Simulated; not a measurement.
# C_B in BP (F-43m), charge −1, part 2 of 2

How does the lattice of BP (F-43m) respond to C_B at charge −1, and which states lie at the filling edge? The model is a cell of 54 host atoms with 1 B taken out and 1 C put in.

Plane-wave PAW DFT, r2SCAN; relaxation and single points of a defect supercell at fixed charge in a uniform background.

So far: Starting point; Geometry, r2SCAN.

## 3. Single point

Level of this step: plane-wave PAW DFT, r2SCAN; single point of a charged defect supercell on the structure relaxed with r2SCAN; PAW set soft_1.

This run also reports how far each state near the gap is spread, and the spin density at the nuclei.

Contents of qm1_M2.point/input.yaml:

```yaml
crystal:
  checkpoint: "../qm1_M2.relax.run"
  host: checkpoint
total_charge: -1
basis:
  ecutwfc: 500
  xc_grid: 2
hamiltonian:
  xc: r2scan
  pseudopotentials: { kind: paw, paw: { folder: soft_1 } }
kpoints:
  mp_grid: { grid: [2, 2, 2], shift: [0.5, 0.5, 0.5] }
magnetization:
  spin_polarized: true
  initial_magnetization: 2
  spin_locking: { lock_magnetization: hard }
scf:
  occupations: { method: fixed }
  max_iter: 60
output:
  forces: true
  eigenvalues: true
  charged_corrections:
    epsilon: 9.31
    static_epsilon: 9.42
    defect_position: [0.666667, 0.333333, 0.666667]
  eigenstates: { localisation: true }
  populations: true
  efg: {}
  band_densities: [{ bands: [v1, v1] }, { bands: [c1, c1] }]
  write_density: true
  write_potential: true
  volumetric_format: npy
checkpoint:
  read: "../qm1_M2.relax.run"
  write: "../qm1_M2.point.run"
  compress: false
  write_wavefunctions: false
  write_every: 100000
```

Started as:

```console
$ dft run input.yaml --threads 4 --pin off --max-ram 7536MiB --backend cpu --events-out ev --progress --plain --runs-dir out
```

Numbers of over 12 decimals in the logs are rounded to 6 here.

The program printed:

```text
[...]
crystal.checkpoint: the structure is that of <dir>, a `relax` run, at its step 5: its result, under r2scan at a charge of -1 e; 54 atoms read, 0 with a starting moment; crystal.structure_sha256 for this input is
[...]
Crystal: 54 atoms, lattice volume = 630.129 Å³
Basis set: ecut = 500 eV, 16049 PW (Γ), exchange–correlation on 144×144×144 points (8 copies of the dense FFT grid, shifted against one another)
Bands: 164, of which v1, the nominal top of the filled ones, is band 109 counted from 1 (108 counted from 0)
Symmetry: 1 space group operations
[...]
k-points: 4 of 8 (time reversal used)
[...]
Stability of the state it starts from, as read at its close in the collinear treatment: not read, because the mixer in use, unlike msr1, does not test its closes by its own steps (another_mixer); its run was given moments
Starting moments: Σ|m| = 2 μB on 54 of 54 sites; this step starts from the density that it was given
[...]
SCF iter   1: F=—  HF=-24831.471439 eV  |F-HF|=—  |Δ(HF+E_count)|=         —  Δρ=2.59e-7 (↑2.59e-7 ↓2.58e-7)  dr2=1.46e-9  dr2_τ=9.11e-12  dr2_m=1.27e-11  M=2.000 μB ∫|m|=2.038 μB  β_m=1.20  ethr=2.12e-12  ⟨swp⟩=3.5  Hψ=3094  notcnv=0
[...]
SCF iter   2: F=-24831.471439 eV  HF=-24831.471439 eV  |F-HF|=4.15e-10  |Δ(HF+E_count)|=  2.36e-10  Δρ=1.96e-7 (↑1.95e-7 ↓1.96e-7)  dr2=8.50e-10  dr2_τ=5.10e-12  dr2_m=1.52e-12  M=2.000 μB ∫|m|=2.038 μB  ethr=1.00e-12  ⟨swp⟩=7.4  Hψ=5386  notcnv=0
SCF 1 converged in 2 iterations: F = -24831.471439 eV  dr2 = 8.50e-10
[...]
this state was not tested for a lower state beside it, because the mixer in use, unlike msr1, does not test its closes by its own steps (another_mixer; see scf.mixing.algorithm and scf.lower_state_search)
SCF converged after 2 iterations
Magnetization: 2.0000 μB (110.0000 up, 108.0000 down)
Absolute magnetization: 2.0403 μB (∫|ρ↑−ρ↓|, with the PAW one-centre terms)
[...]
Per-site moments (μB) at R_I (Å): [(0.00667445, 0.809060), (0.00897934, 0.809028), (0.0056342, 0.809713), [... 51 left out ...]
Free energy (F): -24831.471439 eV
[...]
Internal energy: -24831.471439 eV  (E = F + TS)
E sigma→0 (E₀):  -24831.471439 eV
Fermi energy:    11.041649 (↑ 11.333337, ↓ 8.944408) eV
[...]
--- Forces (eV/Å), atoms counted from 1 ---
  atom   1  B      0.00229953     0.00109402     0.00006012
  atom   2  P     -0.00222765     0.00138982    -0.00065664
  [... 19 atoms left out ...]
  atom  22  P     -0.01473781    -0.01316666    -0.01225206
  [... 1 atom left out ...]
  atom  24  P     -0.00376597    -0.00507809     0.01129166
  atom  25  B     -0.00033805    -0.00356636     0.00037081
  [... 2 atoms left out ...]
  atom  28  P     -0.00187482     0.00775337    -0.00532674
  [... 6 atoms left out ...]
  atom  35  B     -0.00289077    -0.00170600     0.00130523
  [... 1 atom left out ...]
  atom  37  B     -0.00075655    -0.00019136    -0.00136156
  [... 2 atoms left out ...]
  atom  40  P      0.00780445    -0.00200976    -0.00416338
  [... 2 atoms left out ...]
  atom  43  B     -0.00061474     0.00355667    -0.00138275
  [... 3 atoms left out ...]
  atom  47  C      0.01444137     0.01311913     0.01401366
  [... 3 atoms left out ...]
  atom  51  B     -0.00405091    -0.00023936     0.00105960
  [... 3 atoms left out ...]
  max |Σ_I F_I| component: 3.27e-3 eV/Å
--- PAW observables at the nuclei: V_zz in 10²¹ V/m², potentials from the cell's mean, atoms counted from 1 ---
  [... 42 lines on atoms farther from the defect left out ...]
  atom  22  P  V_zz =    +6.493781   η = 0.0072   by run symmetry: allowed
            electrostatic potential = -1494.621720 V   contact ρ = 16085.534888 e/Å³   contact ρ_s (e/Å³): all electrons +1.365070, valence +1.321950
  [... 2 lines on atoms farther from the defect left out ...]
  atom  24  P  V_zz =    +6.406050   η = 0.0183   by run symmetry: allowed
[...]
atom  25  B  V_zz =    +0.136655   η = 0.5635   by run symmetry: allowed
[...]
atom  28  P  V_zz =    +6.330754   η = 0.0036   by run symmetry: allowed
[...]
atom  35  B  V_zz =    +0.146305   η = 0.5292   by run symmetry: allowed
[...]
atom  37  B  V_zz =    +0.135160   η = 0.6046   by run symmetry: allowed
[...]
atom  40  P  V_zz =    +6.315224   η = 0.0028   by run symmetry: allowed
[...]
atom  43  B  V_zz =    +0.138035   η = 0.1314   by run symmetry: allowed
[...]
atom  47  C  V_zz =    -0.095346   η = 0.2671   by run symmetry: allowed
[...]
atom  51  B  V_zz =    +0.139991   η = 0.6472   by run symmetry: allowed
[...]
--- Charged-cell corrections in eV (Makov–Payne, q = -1.000 e, ε = 9.310 of the electrons, 9.420 with the ions) ---
[...]
E_corr1          = +0.260537  (monopole, q²α_M/2εL)
  F Makov-Payne    = n/a  (the rows are of the electrons' constant alone; dft place-levels tells what screens the charge)
[...]
--- Band table (eV; the first three rows and the last of 8) ---
[...]
[... further k-points left out ...]
--- Löwdin populations: 54 sites ---
  site symbol       q [e]    m [muB]
     0      B      3.6553     0.0209
     1      P      4.3192     0.0241
  [... 19 atoms left out ...]
    21      P      4.2748     0.1439
  [... 1 atom left out ...]
    23      P      4.2348     0.0898
    24      B      3.6539     0.0205
  [... 2 atoms left out ...]
    27      P      4.2288     0.0858
  [... 6 atoms left out ...]
    34      B      3.6547     0.0225
  [... 1 atom left out ...]
    36      B      3.6539     0.0201
  [... 2 atoms left out ...]
    39      P      4.2275     0.0850
  [... 2 atoms left out ...]
    42      B      3.6596     0.0261
  [... 3 atoms left out ...]
    46      C      4.7019     0.2278
  [... 3 atoms left out ...]
    50      B      3.6554     0.0230
  [... 3 atoms left out ...]
  spilling = 0.009526 (of n_electrons = 218.000000)
--- Band densities, each state counted as filled ---
  window                                       electrons  max residual (eV)  cut levels
  bands: [v1, v1]                    1.000000 + 1.000000             1.6e-5           0
  bands: [c1, c1]                    1.000000 + 1.000000             1.4e-5           0
```

Wall time 53 s (4 threads of Intel Xeon Platinum 8259CL at 2.50GHz (Skylake/Cascade Lake), shared host); peak memory 3 GiB.

States next to the filling edge at the first k-point, on the run's own zero (eigenstates.tsv). The participation number counts the atoms that a state is spread over, of 54; bands count from 0.

```csv
spin,band,energy (eV),occupation,participation,largest share on,share
down,102,7.680,1.00,46.7,B9,0.03
down,103,8.000,1.00,51.6,B11,0.02
down,104,8.005,1.00,51.7,B43,0.02
down,105,8.193,1.00,52.3,B19,0.02
down,106,8.938,1.00,52.0,B15,0.02
down,107,8.944,1.00,52.1,B1,0.02
down,108,10.750,0.00,32.7,C47,0.08
down,109,11.026,0.00,53.2,P24,0.03
down,110,11.029,0.00,53.3,P40,0.02
down,111,11.191,0.00,46.7,C47,0.05
down,112,11.397,0.00,50.8,P40,0.03
up,104,7.970,1.00,51.5,B3,0.02
up,105,8.148,1.00,52.0,B19,0.02
up,106,8.909,1.00,51.9,B15,0.02
up,107,8.910,1.00,51.9,B1,0.02
up,108,10.489,1.00,27.5,C47,0.09
up,109,10.924,1.00,52.3,P24,0.03
up,110,10.952,0.00,52.7,P40,0.03
up,111,11.063,0.00,43.8,C47,0.06
up,112,11.306,0.00,49.3,P24,0.04
up,113,11.324,0.00,49.6,P40,0.03
up,114,11.465,0.00,48.3,P8,0.03
```

Under r2SCAN at the first k-point of a 2×2×2 shifted mesh, the highest filled state is spin up, spread over 52 of 54 atoms, and the lowest empty one, 0.17 eV below it, is spin down, spread over 33 of 54 atoms.

Valence electrons by atom (Löwdin), nearest atoms first, with the excess over far atoms of the same element, which can also hold differences between inequivalent host sites (the log counts sites from 0):

```
atom  distance from the centre (Å)  electrons  excess
 C47                          0.03      4.702       -
 P28                          1.94      4.229  -0.087
 P24                          1.94      4.235  -0.081
 P40                          1.94      4.228  -0.088
 P22                          1.98      4.275  -0.041
 B35                          3.19      3.655   0.000
 B25                          3.19      3.654  -0.001
 B51                          3.19      3.655   0.000
```

The largest moments in the atoms' spheres: C47 0.13, P22 0.05, P24 0.03, P28 0.03, P40 0.03, P20 0.01 μB.

Contact couplings A = (2/3) μ0 ge μB gN μN ρs / (2S h), for each element's most abundant magnetic isotope:

| atom | isotope | distance from the centre (Å) | contact spin density (e/Å³) | A (MHz) |
| --- | --- | --- | --- | --- |
| C47 | 13C | 0.03 | 3.28 | 272.9 |
| P22 | 31P | 1.98 | 1.37 | 183.2 |
| P24 | 31P | 1.94 | 0.860 | 115.4 |
| P28 | 31P | 1.94 | 0.687 | 92.1 |
| P40 | 31P | 1.94 | 0.652 | 87.6 |
| P20 | 31P | 4.94 | 0.470 | 63.1 |
| P34 | 31P | 4.94 | 0.426 | 57.2 |
| P4 | 31P | 4.94 | 0.415 | 55.6 |
| P16 | 31P | 4.94 | 0.380 | 51.0 |
| P48 | 31P | 5.89 | 0.375 | 50.4 |

Spin density in the ac plane at fractional y = 0.333, through the centre, with atoms of B and C within 0.45 Å of it.

Ten even steps from '_' (0.00 e/Å³) to '@' (0.12 e/Å³), each cell a mean:
```
______________________________________________________
____________..________________________________________
__________......__________............________________
____________....__________............________________
______________________________________________________
______________________________..........______________
______________________________..++++==::..____________
________________________....__..**@@##==..__....______
__________....____________....__::%%@@**::__......____
__________....____________..::..__..++++::____....____
__________....______________..::..____....____....____
______________________________..::..________......____
__________________________________....________..______
______________________________________________________
______________________________________________________
______________________________________________________
______________________________________________________
______________________________________________________
__________..__________________......__________....____
__________..____________________....__________________
______________________________________________________
______________________________________________________
______________________________________________________
______________________________________________________
```
Columns run along a (9.6 Å), rows up along c (9.6 Å). Atoms in or near the plane, at fractional coordinates: B at (0.00, 0.00), B at (0.00, 0.33), B at (0.00, 0.67), B at (0.34, 0.00), B at (0.33, 0.33), B at (0.33, 0.67), B at (0.67, 0.00), B at (0.67, 0.33), C at (0.67, 0.67).

Valence density in the ac plane at fractional y = 0.333, through the centre, with atoms of B and C within 0.45 Å of it. It is the smooth field of the valence electrons, not physical close to the nuclei.

Ten even steps from '0' (0.1 e/Å³) to '9' (1.6 e/Å³), each cell a mean:
```
344332344344322344344322344
333443344333443344333443344
211233333211233333211233333
100012332100012332100012332
100001343100001343100001343
200000244210000255310001244
321000234321000269741001234
232111233232111269984111233
344322344344332248997422344
333333343333443334565433344
211233333211233332222233333
100012332100012332100012332
100001343100001343100001343
200000244210000244210001244
321000234321000234321000234
232111233232111233232111233
344322344344322344344332344
333333344333443343333443344
211233333211233333211233333
100012332100012332100012332
100001343100001343100001343
200000233200000243200000244
321000234320000134321000234
232111233232111233232111233
```
Columns run along a (9.6 Å), rows up along c (9.6 Å). Atoms in or near the plane, at fractional coordinates: B at (0.00, 0.00), B at (0.00, 0.33), B at (0.00, 0.67), B at (0.34, 0.00), B at (0.33, 0.33), B at (0.33, 0.67), B at (0.67, 0.00), B at (0.67, 0.33), C at (0.67, 0.67).

Electrostatic potential energy in the ac plane at fractional y = 0.333, through the centre, with atoms of B and C within 0.45 Å of it. With pseudopotentials it is smooth inside the atoms' cores, unlike the true potential.

Ten even steps from '0' (-33 eV) to '9' (12 eV), each cell a mean:
```
016877772006877772015877772
547863467547863477547863467
889873147888863147888873247
999986447999986347899986447
999999778999998777899999878
899999877899999877899999877
379999842379999841279999841
037999840027999840017989840
016877773006877772005876772
557863477547863477546753467
889873247888863247899862147
999986447999986447999986447
999999778999998778999998778
899999877899999877899999877
379999842379999841379999841
037999840028999840027999840
016877772016877772016877772
557863467547863477557863467
889873247889873147889863147
999986447999986447999986447
999999878999999878999999878
899999877899999877899999877
379999842379999842379999841
027999840028999840027999840
```
Columns run along a (9.6 Å; values clipped at the 3rd and 97th percentile), rows up along c (9.6 Å). Atoms in or near the plane, at fractional coordinates: B at (0.00, 0.00), B at (0.00, 0.33), B at (0.00, 0.67), B at (0.34, 0.00), B at (0.33, 0.33), B at (0.33, 0.67), B at (0.67, 0.00), B at (0.67, 0.33), C at (0.67, 0.67).

From the caveats of place-levels on the r2SCAN run of this state at a 2×2×2 shifted mesh, each cut to its opening words:

- charge −1 (2 μB): it parts from the run at its places by a charge that spreads by about 1.8 Å along one vector (1.4 Å or more is wide), by its potential at epsilon 9.31, taken [...]
- charge −1 (2 μB): its alignment with the host at atomic sites is doubtful: the mean over the far sites moves by -0.0758 eV from their farther parts to their nearer, more than [...]
- charge −1 (2 μB): its moments are held at its close (magnetization.spin_locking), by a field of 0.233 eV a Bohr magneton, and its energy and levels are of the state that this [...]
- charge −1 (2 μB): filled levels lie above empty ones at the fixed electron count
- charge −1 (2 μB): flagged: stability check not made

## 4. Results

```yaml
charge: −1
total_moment: 2.00 μB, locked in the input
energy_over_the_lowest_state_of_this_charge_uncorrected: 0.51 eV
energy_gained_in_the_first_finished_relaxation_of_this_state_as_set_up: 1.40 eV, from the randomly displaced start
largest_displacement_from_the_ideal_sites: 0.03 Å
neighbours_of_c47: P 1.92, P 1.93, P 1.94, P 2.01, B 3.17, B 3.17, B 3.17, B 3.18, B 3.19, B 3.19, B 3.19, B 3.20, B 3.20, B 3.22 Å
move_of_c47_off_its_site: 0.03 Å
highest_filled_state_at_the_first_k_point: spin up, spread over 52 of 54 atoms
lowest_empty_state_at_the_first_k_point: 0.17 eV below it, spin down, spread over 33 of 54 atoms
```

In words: At charge −1 the cell relaxes by 1.40 eV from its start (a figure that depends in part on that start) in its first finished relaxation; after the last one (r2SCAN) atoms stand up to 0.03 Å from the ideal sites; at the first k-point the highest filled state is spread over 52 of 54 atoms and the lowest empty one lies 0.17 eV below it. place-levels (r2SCAN) holds charge −1 at 0 μB (lowest) and 2 μB (0.52 eV over the lowest), and puts (0/−1) at 1.45 eV (with band filling) above the valence top, with a gap of 1.41 eV. Another run of this charge, with another spin or start, lies 0.51 eV lower under r2SCAN at a 2×2×2 shifted mesh, so this is not the ground state. The energy fell by 1.402 eV from the randomly displaced start; against the sites as typed, C47 ends farthest off, by 0.03 Å, once the mean shift is taken out. Under r2SCAN the spin or a carrier reads as spread out; as far as it is, those hyperfine couplings shrink as the cell grows and aren't those of a centre alone. Limits: r2SCAN makes the gap too small and tends to spread out bound carriers.

[Logs are printed without paths, hosts, clocks, repeated set-up lines and the standing remarks that a program may print on its own settings, such as how far it seeks lower states.]

[Hosts, paths, dates, database ids (printed as entryN), source tags and the programs' standing remarks are cut or masked in the printed files.]

[A defect's name tells the site on which it was built; relaxed atoms can leave that site.]

[For some hosts the program warned that the k-mesh of the response run may be too coarse for force constants and the static dielectric constant; such warnings are not shown here.]
